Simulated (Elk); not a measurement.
## Cost against accuracy in the optics of NaScSe2

Aim: to see which settings the spectrum of NaScSe2 depends on, and what each costs.

Main program and level: Elk 11.2.3 (patched build); DFT, PBE, all-electron APW+lo, Dirac cores, scalar-relativistic bands, independent-particle optical response without local fields.

## 1. Set-up

The structure is trigonal, space group R-3m (No. 166). The conventional cell has a = 3.919 Å, b = 3.919 Å, c = 20.708 Å, α = 90.00°, β = 90.00°, γ = 120.00°. Nearest to Se lie 3 Sc at 2.72 Å and 3 Na at 2.98 Å. Nearest to Sc lie 6 Se at 2.72 Å. Nearest to Na lie 6 Se at 2.98 Å. Farther neighbours and most contacts between anions are not listed.

## 2. Ground state

The self-consistent density comes first; it also tells whether there is a gap, which decides the occupations and the need for a Drude term.

This step: DFT, PBE, all-electron APW+lo, Dirac cores, scalar-relativistic bands, ground state (Elk 11.2.3 (patched build)).

The input, elk.in:

```
tasks
  0
  120

xctype
  20

nempty
  14

lorbcnd
  .true.

rgkmax
  7.0

swidth
  0.0018375

maxscl
  100

epsengy
  1e-05

sppath
  './'

avec
  3.703012762103 2.137935415013 13.044155828671
  -3.703012762103 2.137935415013 13.044155828671
  0.000000000000 -4.275870830025 13.044155828671

atoms
  3
  'Se.in'
  2
  0.760420000000 0.760420000000 0.760420000000   0.000 0.000 0.000
  0.239580000000 0.239580000000 0.239580000000   0.000 0.000 0.000
  'Sc.in'
  1
  0.500000000000 0.500000000000 0.500000000000   0.000 0.000 0.000
  'Na.in'
  1
  0.000000000000 0.000000000000 0.000000000000   0.000 0.000 0.000

ngridk
  9 9 9
```

The run is started by

```
$ OMP_NUM_THREADS=4 elk
```

Numbers of over 12 decimals in the logs are rounded to 6 here.

What it wrote:

```text
┌─────────────────────────┐
│ Elk code version 11.2.3 │
└─────────────────────────┘

All units are atomic (Hartree, Bohr, etc.)

┌─────────────────────────────────────────────────┐
│ Ground-state run starting from atomic densities │
└─────────────────────────────────────────────────┘

Lattice vectors :
   3.703012762       2.137935415       13.04415583
  -3.703012762       2.137935415       13.04415583
   0.000000000      -4.275870830       13.04415583

Reciprocal lattice vectors :
  0.8483882869      0.4898172058      0.1605619505
[...]
valence                     :    52.00000000
 interstitial                :    5.711735802
 muffin-tins (core leakage)
  species : 1 (Se)
[...]
species : 2 (Sc)
   atom 1                    :    19.04177959     ( -0.2163651622E-06)
  species : 3 (Na)
   atom 1                    :    10.04114051     ( -0.9715865668E-07)
 total in muffin-tins        :    94.28826420
 total calculated charge     :    99.99901777
 total charge                :    100.0000000
 error                       :   0.9822314433E-03

┌──────────────────────────────┐
│ Self-consistent loop stopped │
└──────────────────────────────┘

Wrote STATE.OUT
[key lines of the parts left out:]
total energy                :     -5787.3650063738
```

The job ended after 62 s (4 threads of Arm Neoverse V1, shared host; peak memory 0.26 GiB).

Numbers from this step:

| Quantity | Value |
| --- | --- |
| total energy | -5787 Ha |
| Fermi energy | 4.399 eV |
| DOS at the Fermi level | 3.18e-6 states/eV/cell |
| gap on the k-mesh | 1.287 eV |
| direct gap on the mesh | 1.939 eV |

There is a gap, 1.29 eV on this mesh (points off the mesh can give less), so no carriers' term is needed.

## 3. Independent particles

With the density converged, the vertical transitions are summed over the zone.

This step: DFT, PBE, all-electron APW+lo, Dirac cores, scalar-relativistic bands, independent-particle optical response without local fields (Elk 11.2.3 (patched build)).

elk.in, as its differences from that of step 2:

```diff
@@ -1,4 +1,7 @@
 tasks
-  0
-  120
+  121
+
+optcomp
+  1 1
+  3 3
 
@@ -17,9 +20,7 @@
 swidth
-  0.0018375
+  0.0055124
 
-maxscl
-  100
-
-epsengy
-  1e-05
+wplot
+  400 100 0
+  0.0 0.80849
```

The run is started by

```
$ OMP_NUM_THREADS=4 elk
```

What it wrote:

```text
┌─────────────────────────────────┐
│ Elk code version 11.2.3 started │
└─────────────────────────────────┘

Info(readinput): the functional depends on the density's gradient
 muffin-tin radial points multiplied by    2.00000
 (not where nrmtscf is given)

┌────────────────────┐
│ Current task : 121 │
└────────────────────┘

Info(findsymcrys): atomic basis shift (lattice) :
  0.5000000000      0.5000000000      0.5000000000
See GEOMETRY.OUT for new atomic positions

Info(dielectric):
 dielectric tensor written to EPSILON_ij.OUT
 optical conductivity written to SIGMA_ij.OUT
 for components
  i = 1, j = 1
  i = 3, j = 3

┌──────────────────┐
│ Elk code stopped │
└──────────────────┘
```

It took 8.5 s on 4 threads; peak memory 0.06 GiB.

This step gave:

- electronic dielectric constant ε∞, mean over x, y and z (by symmetry where fewer were run): 8.037
- main peak of Im epsilon, first axis: 2.541 eV
- centre of weight of the strongest loss peak in the window: 16.91 eV

The Im ε has structure finer than the step of the table below, so its rows give means over 1 eV, whole bins alone (the curve runs from 0 to 21.9 eV). Peaks (eV: height): E ∥ x 2.5: 11.1, 4.2: 9.54, 7.3: 4.98; E ∥ z 4.3: 9.61, 7.3: 7.82.

Values under the direct gap are tails of Lorentzian lines. Im ε against photon energy; means over each step:

```csv
photon energy (eV),E ∥ x,E ∥ z
1,0.308,0.118
2,4.70,0.929
3,7.38,4.59
4,8.13,7.20
5,7.50,7.01
6,4.44,6.06
7,4.38,6.78
8,4.35,3.78
9,3.81,2.96
10,2.86,2.86
11,2.26,2.47
12,1.41,1.67
13,0.951,0.946
14,0.719,0.759
15,0.545,0.562
16,0.436,0.516
17,0.307,0.406
18,0.300,0.307
19,0.243,0.227
20,0.222,0.173
21,0.153,0.137
```

## 4. RPA with local fields

Local fields let the induced charge screen the field inside the cell, which as a rule lowers ε, most along directions where the density is uneven.

This step: DFT, PBE, all-electron APW+lo, Dirac cores, scalar-relativistic bands, RPA, optical limit (Elk 11.2.3 (patched build)).

elk.in, as its differences from that of step 3:

```diff
@@ -1,3 +1,9 @@
 tasks
-  121
+  320
+
+fxctype
+  1
+
+gmaxrf
+  2.2
```

The run is started by

```
$ OMP_NUM_THREADS=4 elk
```

What it wrote:

```text
┌─────────────────────────────────┐
│ Elk code version 11.2.3 started │
└─────────────────────────────────┘

Info(readinput): the functional depends on the density's gradient
 muffin-tin radial points multiplied by    2.00000
 (not where nrmtscf is given)

┌────────────────────┐
│ Current task : 320 │
└────────────────────┘

Info(findsymcrys): atomic basis shift (lattice) :
  0.5000000000      0.5000000000      0.5000000000
See GEOMETRY.OUT for new atomic positions
```

The job ended after 23 min (4 threads; peak memory 0.27 GiB).

The run was cut off at its time limit.

## 5. ALDA kernel

ALDA on top of RPA lets exchange and correlation respond too.

This step: DFT, PBE, all-electron APW+lo, Dirac cores, scalar-relativistic bands, linear-response TDDFT with the ALDA kernel, optical limit (Elk 11.2.3 (patched build)).

elk.in, as its differences from that of step 4:

```diff
@@ -4,3 +4,3 @@
 fxctype
-  1
+  3
```

The run is started by

```
$ OMP_NUM_THREADS=4 elk
```

What it wrote:

```text
┌─────────────────────────────────┐
│ Elk code version 11.2.3 started │
└─────────────────────────────────┘

Info(readinput): the functional depends on the density's gradient
 muffin-tin radial points multiplied by    2.00000
 (not where nrmtscf is given)

Info(elk): several copies of Elk may be running in this path
(this could be intentional, or result from a previous crash,
 or arise from an incorrect MPI compilation)

┌────────────────────┐
│ Current task : 320 │
└────────────────────┘

Info(findsymcrys): atomic basis shift (lattice) :
  0.5000000000      0.5000000000      0.5000000000
See GEOMETRY.OUT for new atomic positions
```

Wall time 23 min (4 threads); peak memory 0.28 GiB.

The run was cut off at its time limit.

## 6. Loss at finite momentum

The inverse dielectric function at finite momentum is what electrons and inelastic X-rays measure.

This step: DFT, PBE, all-electron APW+lo, Dirac cores, scalar-relativistic bands, RPA, finite momentum transfer (Elk 11.2.3 (patched build)).

elk.in, as its differences from that of step 5:

```diff
@@ -4,3 +4,3 @@
 fxctype
-  3
+  1
 
@@ -9,5 +9,4 @@
 
-optcomp
-  1 1
-  3 3
+vecql
+  0.222222222222 0.000000000000 0.000000000000
 
@@ -30,3 +29,3 @@
   400 100 0
-  0.0 0.80849
+  0.0 1.10248
```

The run is started by

```
$ OMP_NUM_THREADS=4 elk
```

What it wrote:

```text
┌─────────────────────────────────┐
│ Elk code version 11.2.3 started │
└─────────────────────────────────┘

Info(readinput): the functional depends on the density's gradient
 muffin-tin radial points multiplied by    2.00000
 (not where nrmtscf is given)

Info(elk): several copies of Elk may be running in this path
(this could be intentional, or result from a previous crash,
 or arise from an incorrect MPI compilation)

┌────────────────────┐
│ Current task : 320 │
└────────────────────┘

Info(findsymcrys): atomic basis shift (lattice) :
  0.5000000000      0.5000000000      0.5000000000
See GEOMETRY.OUT for new atomic positions
```

Elapsed: 23 min, on 4 threads; peak memory 0.28 GiB.

The run was cut off at its time limit.

## 7. Outcome

```json
{"electronic dielectric constant ε∞, mean over x, y and z (by symmetry where fewer were run) (independent particles)": "8.04", "main peak of Im epsilon, first axis": "2.54 eV", "centre of weight of the strongest loss peak in the window, first axis": "16.9 eV"}
```

In words: On the mesh the gap is 1.29 eV and the least direct gap 1.94 eV, so on this mesh the band edges lie at different points. Excitons and phonon-assisted transitions are missing, and so are local fields; PBE gaps are as a rule too small, which pulls the onset down and ε∞ up. The sum runs over mesh points, so small or evenly spaced maxima can still be ripples of the mesh. Besides steps told in other documents, this task had 3 steps that ran out of time; those not told in a step above aren't shown.

[Machine, clock and banner lines and Python warnings are left out of the logs.]

[Logs are printed without paths, hosts, clocks, repeated set-up lines and the standing remarks that a program may print on its own settings, such as how far it seeks lower states.]

[Hosts, paths, dates, database ids (printed as entryN), source tags and the programs' standing remarks are cut or masked in the printed files.]
